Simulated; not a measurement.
# BP (F-43m): H_P, q = 0, part 2 of 2

Aim: the structure, spin and electronic states of H_P in BP (F-43m) with charge 0. The model is a cell of 54 host atoms with 1 P taken out and 1 H put in.

Plane-wave PAW DFT, r2SCAN; relaxation and single points of a defect supercell.

So far. Step 2 (Relaxation, r2SCAN): Among the atoms that came to bonding distance: B17–H10 1.19 Å (from 1.96).

### Step 3. Single point

Level of this step: plane-wave PAW DFT, r2SCAN; single point of a neutral defect supercell on the structure relaxed with r2SCAN.

This run also reports how far each state near the gap is spread.

The input, q0.point/input.yaml:

```yaml
crystal:
  checkpoint: "../q0.relax.run"
  host: checkpoint
basis:
  ecutwfc: 500
  xc_grid: 2
hamiltonian:
  xc: r2scan
kpoints:
  mp_grid: { grid: [2, 2, 2], shift: [0.5, 0.5, 0.5] }
scf:
  occupations: { method: fixed }
  max_iter: 100
output:
  forces: true
  eigenvalues: true
  charged_corrections:
    epsilon: 9.31
    static_epsilon: 9.42
    defect_position: [0.25, 0.583333, 0.583333]
  eigenstates: { localisation: true }
  populations: true
  band_densities: [{ bands: [v1, v1] }, { bands: [c1, c1] }]
  write_density: true
  write_potential: true
  volumetric_format: npy
checkpoint:
  read: "../q0.relax.run"
  write: "../q0.point.run"
  compress: false
  write_wavefunctions: false
  write_every: 100000
```

Command:

```
> dft run input.yaml --threads 4 --pin off --max-ram 7536MiB --backend cpu --events-out ev --progress --plain --runs-dir out
```

Numbers of over 12 decimals in the logs are rounded to 6 here.

Log:

```text
[...]
crystal.checkpoint: the structure is that of <dir>, a `relax` run, at its step 10: its result, under r2scan at a charge of 0 e; 54 atoms read, 0 with a starting moment; crystal.structure_sha256 for this input is
[...]
Crystal: 54 atoms, lattice volume = 630.197 Å³
Basis set: ecut = 500 eV, 16049 PW (Γ), exchange–correlation on 144×144×144 points (8 copies of the dense FFT grid, shifted against one another)
Bands: 160, of which v1, the nominal top of the filled ones, is band 106 counted from 1 (105 counted from 0)
Symmetry: 1 space group operations
[...]
k-points: 4 of 8 (time reversal used)
[...]
SCF iter   1: F=—  HF=-24002.549043 eV  |F-HF|=—  |Δ(HF+E_count)|=         —  Δρ=2.42e-6  dr2=4.05e-8  dr2_τ=7.13e-10  ethr=6.04e-11  ⟨swp⟩=3.0  Hψ=1490  notcnv=0
[...]
SCF iter   2: F=-24002.549043 eV  HF=-24002.549043 eV  |F-HF|=1.67e-8  |Δ(HF+E_count)|=   2.12e-8  Δρ=1.61e-6  dr2=1.94e-8  dr2_τ=2.55e-10  ethr=1.91e-11  ⟨swp⟩=10.0  Hψ=3194  notcnv=0
SCF 1 converged in 2 iterations: F = -24002.549043 eV  dr2 = 1.94e-8
[...]
SCF converged after 2 iterations
Free energy (F): -24002.549043 eV
[...]
Internal energy: -24002.549043 eV  (E = F + TS)
E sigma→0 (E₀):  -24002.549043 eV
Fermi energy:    9.310973 eV
[...]
--- Forces (eV/Å), atoms counted from 1 ---
  atom   1  B     -0.00109159     0.00027833     0.00017711
  atom   2  P     -0.00043058     0.00208267     0.00239773
  [... 1 atom left out ...]
  atom   4  P      0.00629347    -0.00387742     0.00621299
  [... 1 atom left out ...]
  atom   6  P      0.00236647    -0.00345885     0.00493658
  [... 1 atom left out ...]
  atom   8  P     -0.00081644     0.00291007     0.00133876
  [... 1 atom left out ...]
  atom  10  H      0.00433832    -0.00529706     0.00026567
  [... 1 atom left out ...]
  atom  12  P     -0.00183543     0.00530038     0.00506235
  [... 3 atoms left out ...]
  atom  16  P     -0.00675764    -0.00394932    -0.00718055
  atom  17  B      0.00089436    -0.00118894     0.00243057
  [... 11 atoms left out ...]
  atom  29  B     -0.00296028     0.00094381     0.00786730
  [... 3 atoms left out ...]
  atom  33  B     -0.00068574     0.00391029    -0.00251149
  [... 1 atom left out ...]
  atom  35  B     -0.00157354    -0.00381736    -0.00607135
  [... 19 atoms left out ...]
  max |Σ_I F_I| component: 2.38e-3 eV/Å
--- Band table (eV) ---
[...]
[... further k-points left out ...]
--- Löwdin populations: 54 sites ---
  site symbol       q [e]
     0      B      3.6900
     1      P      4.2469
  [... 1 atom left out ...]
     3      P      4.2278
  [... 1 atom left out ...]
     5      P      4.2273
  [... 1 atom left out ...]
     7      P      4.2280
  [... 1 atom left out ...]
     9      H      0.9229
  [... 1 atom left out ...]
    11      P      4.2261
  [... 3 atoms left out ...]
    15      P      4.2259
    16      B      3.7082
  [... 11 atoms left out ...]
    28      B      3.5618
  [... 3 atoms left out ...]
    32      B      3.5620
  [... 1 atom left out ...]
    34      B      3.5760
  [... 19 atoms left out ...]
  spilling = 0.008786 (of n_electrons = 212.000000)
--- Band densities, each state counted as filled ---
  window                                       electrons  max residual (eV)  cut levels
  bands: [v1, v1]                               2.000000             1.7e-9           0
  bands: [c1, c1]                               2.000000             5.3e-5           0
```

Elapsed: 21 s, on 4 threads of Arm Neoverse V2, shared host; peak memory 2.5 GiB; 83 s of CPU time.

From eigenstates.tsv, first k-point; energies on the run's zero. The participation number counts the atoms that a state is spread over, of 54; bands count from 0.

| spin | band | energy (eV) | occupation | participation | largest share on | share |
| --- | --- | --- | --- | --- | --- | --- |
| both | 100 | 7.566 | 2.00 | 47.4 | B53 | 0.03 |
| both | 101 | 7.618 | 2.00 | 45.7 | B3 | 0.03 |
| both | 102 | 7.714 | 2.00 | 46.5 | B9 | 0.03 |
| both | 103 | 8.351 | 2.00 | 45.2 | B21 | 0.03 |
| both | 104 | 8.418 | 2.00 | 46.6 | B9 | 0.03 |
| both | 105 | 9.305 | 2.00 | 15.6 | B35 | 0.16 |
| both | 106 | 10.232 | 0.00 | 10.5 | B35 | 0.25 |
| both | 107 | 10.549 | 0.00 | 14.3 | B33 | 0.17 |
| both | 108 | 10.824 | 0.00 | 51.4 | P20 | 0.03 |
| both | 109 | 10.894 | 0.00 | 41.2 | B29 | 0.06 |
| both | 110 | 10.922 | 0.00 | 49.7 | B35 | 0.03 |

Under r2SCAN at the first k-point of a 2×2×2 shifted mesh, the highest filled state is spread over 16 of 54 atoms, and the lowest empty one, 0.93 eV above it, is spread over 11 of 54 atoms.

Valence electrons by atom (Löwdin), nearest atoms first, with the excess over far atoms of the same element, which can also hold differences between inequivalent host sites (the log counts sites from 0):

```csv
atom,distance from the centre (Å),electrons,excess
H10,0.83,0.923,-
B17,2.02,3.708,0.031
B29,2.17,3.562,-0.115
B33,2.17,3.562,-0.115
B35,2.17,3.576,-0.101
P4,3.18,4.228,-0.019
P8,3.18,4.228,-0.019
P12,3.18,4.226,-0.021
```

Smooth density of the highest filled band in the ac plane at fractional y = 0.583, through the centre, with atoms of P and H within 0.45 Å of it.

Ten steps, logarithmic in the rise over the least value, from '_' (0.000 Å⁻³) to '@' (0.067 Å⁻³), each cell a mean:
```
..::--====----++**++==--::::....::::::::==++++++--::::
::....::----..--====--::......____......::==++++::..::
--::......::::::--==--::....____________..::====--::--
--::....::==++==--==++==::..__..::..______..::--------
==--::..--++****++--++++==::__..--::..__......::------
++++++--::++##%%##++==****==::..====::::::::::::------
**####**--==**%%@@%%**++****==::==++++--====----------
**%%@@@@##--++%%@@@@%%++++****--++##**++++++++==--====
++##%%@@@@++==##%%@@@@##==++**--++####**++++**++--==++
==++**##%%**==**##%%%%%%**----::==####**====****----++
==----========**########**==::....++**++==--====--..--
----::..::--++**########**==::..::::--==--::..::::::::
..::....::==**##%%%%%%##**==::__::::........____......
____....::++##%%@@@@@@##**==::__::----::..____________
__..::....==**%%@@@@@@%%**==::__::======::..__________
..------::::++**##%%%%##++==::..::--====--::..________
__::--====----==============--..::::------::::..______
____::------....----==++****++::................______
______....::------==++++******----++==::______________
________..--++++==--====++++==::++##**++::____________
________..--++****==::::----::..==####**==::__________
......__..--++**##**==......__..==**##**++--..________
..----::..--++**####++--..____..--++****++==::..______
..--====--::++**##**++--::..__..----====++++==--::....
```
Columns run along a (9.6 Å), rows up along c (9.6 Å). Atoms in or near the plane, at fractional coordinates: P at (0.25, 0.25), H at (0.14, 0.62), P at (0.25, 0.91), P at (0.59, 0.25), P at (0.59, 0.58), P at (0.58, 0.92), P at (0.92, 0.25), P at (0.92, 0.58), P at (0.92, 0.92).

Smooth density of the lowest empty band in the ac plane at fractional y = 0.583, through the centre, with atoms of P and H within 0.45 Å of it.

Ten steps, logarithmic in the rise over the least value, from '_' (0.000 Å⁻³) to '@' (0.085 Å⁻³), each cell a mean:
```
..--------::++####**++--....____........::--==--::....
......::::::..==++++==--::....____......::--====..__..
::..____..::::::====--::........____......::----::::::
--::....::==++====++==--::____......________..::----==
--::..::--==****====++++==::____::..____________::----
::::::::--++**####++==++++==::__::--..........__..::::
::--==----==**%%@@@@**==++++--..--++==::::----::::::::
--++++++==--++##@@@@@@**--====::==****++::--====------
--==++**++----++##@@@@%%**----::==**##**==::====------
----====++--..--++##%%%%##++--..--******==::::--..::--
----::----------==++******++==::..--++++==::..::..__::
::::::::--==++++++++++======--..::::..::::::..........
__....::--==**######**++==--..__::--::..__________..__
........::==**##%%%%%%**++--..__..----::..____________
..::::::::--++##%%@@@@##**==::__..------::____________
::------::::==++**####**++==--..::------::..________..
..::------::::----------::::::..::------::..________..
__......::::..::====++++====--....::::....____________
________..--++====++++++++++==..--==::________________
________..==******==========--..==**++--..__________..
..______..--++****++--::::::..__==****++--..________..
....____..--==++****==::..______--++**++--..________..
::--::....--++******==--..______::==++==--......____..
::====--::--**####**==::....____..::::::..::::::::....
```
Columns run along a (9.6 Å), rows up along c (9.6 Å). Atoms in or near the plane, at fractional coordinates: P at (0.25, 0.25), H at (0.14, 0.62), P at (0.25, 0.91), P at (0.59, 0.25), P at (0.59, 0.58), P at (0.58, 0.92), P at (0.92, 0.25), P at (0.92, 0.58), P at (0.92, 0.92).

Valence density in the ac plane at fractional y = 0.583, through the centre, with atoms of P and H within 0.45 Å of it. It is the smooth field of the valence electrons, not physical close to the nuclei.

Ten even steps from '0' (0.51 × 1e-1 e/Å³) to '9' (8.69 × 1e-1 e/Å³), each cell a mean:
```
655797588655797488655797579
643476127643476127743476127
631236325631135425631135425
631013678731013688631013688
631000368741001368631001368
531000135652101135642101246
554200013454332335554322345
556741001246676666556666676
656993000124797478655796479
633464100002476127743476127
631111000000135425631135425
631000000000013578631013688
631000000000001368631001368
642100011111001136642101236
554322233333222345554322345
555666666555665666555665666
655797479755797478655797579
743476127744587127743476127
631135435632246425631135424
631013688631013588631013688
631001367631001368631001368
642100135542101135642101236
554322235554322335554322335
555665666556666666556666666
```
Columns run along a (9.6 Å), rows up along c (9.6 Å). Atoms in or near the plane, at fractional coordinates: P at (0.25, 0.25), H at (0.14, 0.62), P at (0.25, 0.91), P at (0.59, 0.25), P at (0.59, 0.58), P at (0.58, 0.92), P at (0.92, 0.25), P at (0.92, 0.58), P at (0.92, 0.92).

From the caveats of place-levels on the r2SCAN run of this state at a 2×2×2 shifted mesh, each cut to its opening words:

- charge 0: its alignment with the host at atomic sites is doubtful: the mean over the far sites moves by -0.0629 eV from their farther parts to their nearer, more than [...]
- charge 0: the far atoms show a dipole or second moment of the defect's charge, for which the correction takes or leaves out 0.115 eV: further moments aren't read, and [...]

### Step 4. Results

| Quantity | Value |
| --- | --- |
| charge | 0 |
| total moment | none, the run has no spin polarisation |
| energy gained in the first finished relaxation of this state as set up | 3.04 eV, from the randomly displaced start |
| largest displacement from the ideal sites | 0.83 Å |
| neighbours of H10 | B 1.19, P 2.56, P 2.57, P 2.57, B 2.57, B 2.58, B 2.59 Å |
| move of H10 off its site | 0.83 Å |
| highest filled state at the first k-point | spread over 16 of 54 atoms |
| lowest empty state at the first k-point | 0.93 eV above it, spread over 11 of 54 atoms |

What this shows: At charge 0 the cell relaxes by 3.04 eV from its start (a figure that depends in part on that start) in its first finished relaxation; after the last one (r2SCAN) atoms stand up to 0.83 Å from the ideal sites; at the first k-point the highest filled state is spread over 16 of 54 atoms and the lowest empty one lies 0.93 eV above it. place-levels (r2SCAN) holds charge 0 at 0 μB (lowest) and 2 μB (0.20 eV over the lowest), and puts (+1/0) at 0.32 eV and (0/−1) at 1.14 eV above the valence top, with a gap of 1.41 eV. The energy fell by 3.036 eV from the randomly displaced start; against the sites as typed, H10 ends farthest off, by 0.83 Å, once the mean shift is taken out. H10 ends 0.83 Å from where it was put, so the defect's name tells the start alone. Keep in mind: r2SCAN makes the gap too small and tends to spread out bound carriers.

[Logs are printed without paths, hosts, clocks, repeated set-up lines and the standing remarks that a program may print on its own settings, such as how far it seeks lower states.]

[Hosts, paths, dates, database ids (printed as entryN), source tags and the programs' standing remarks are cut or masked in the printed files.]

[A defect's name tells the site on which it was built; relaxed atoms can leave that site.]

[For some hosts the program warned that the k-mesh of the response run may be too coarse for force constants and the static dielectric constant; such warnings are not shown here.]
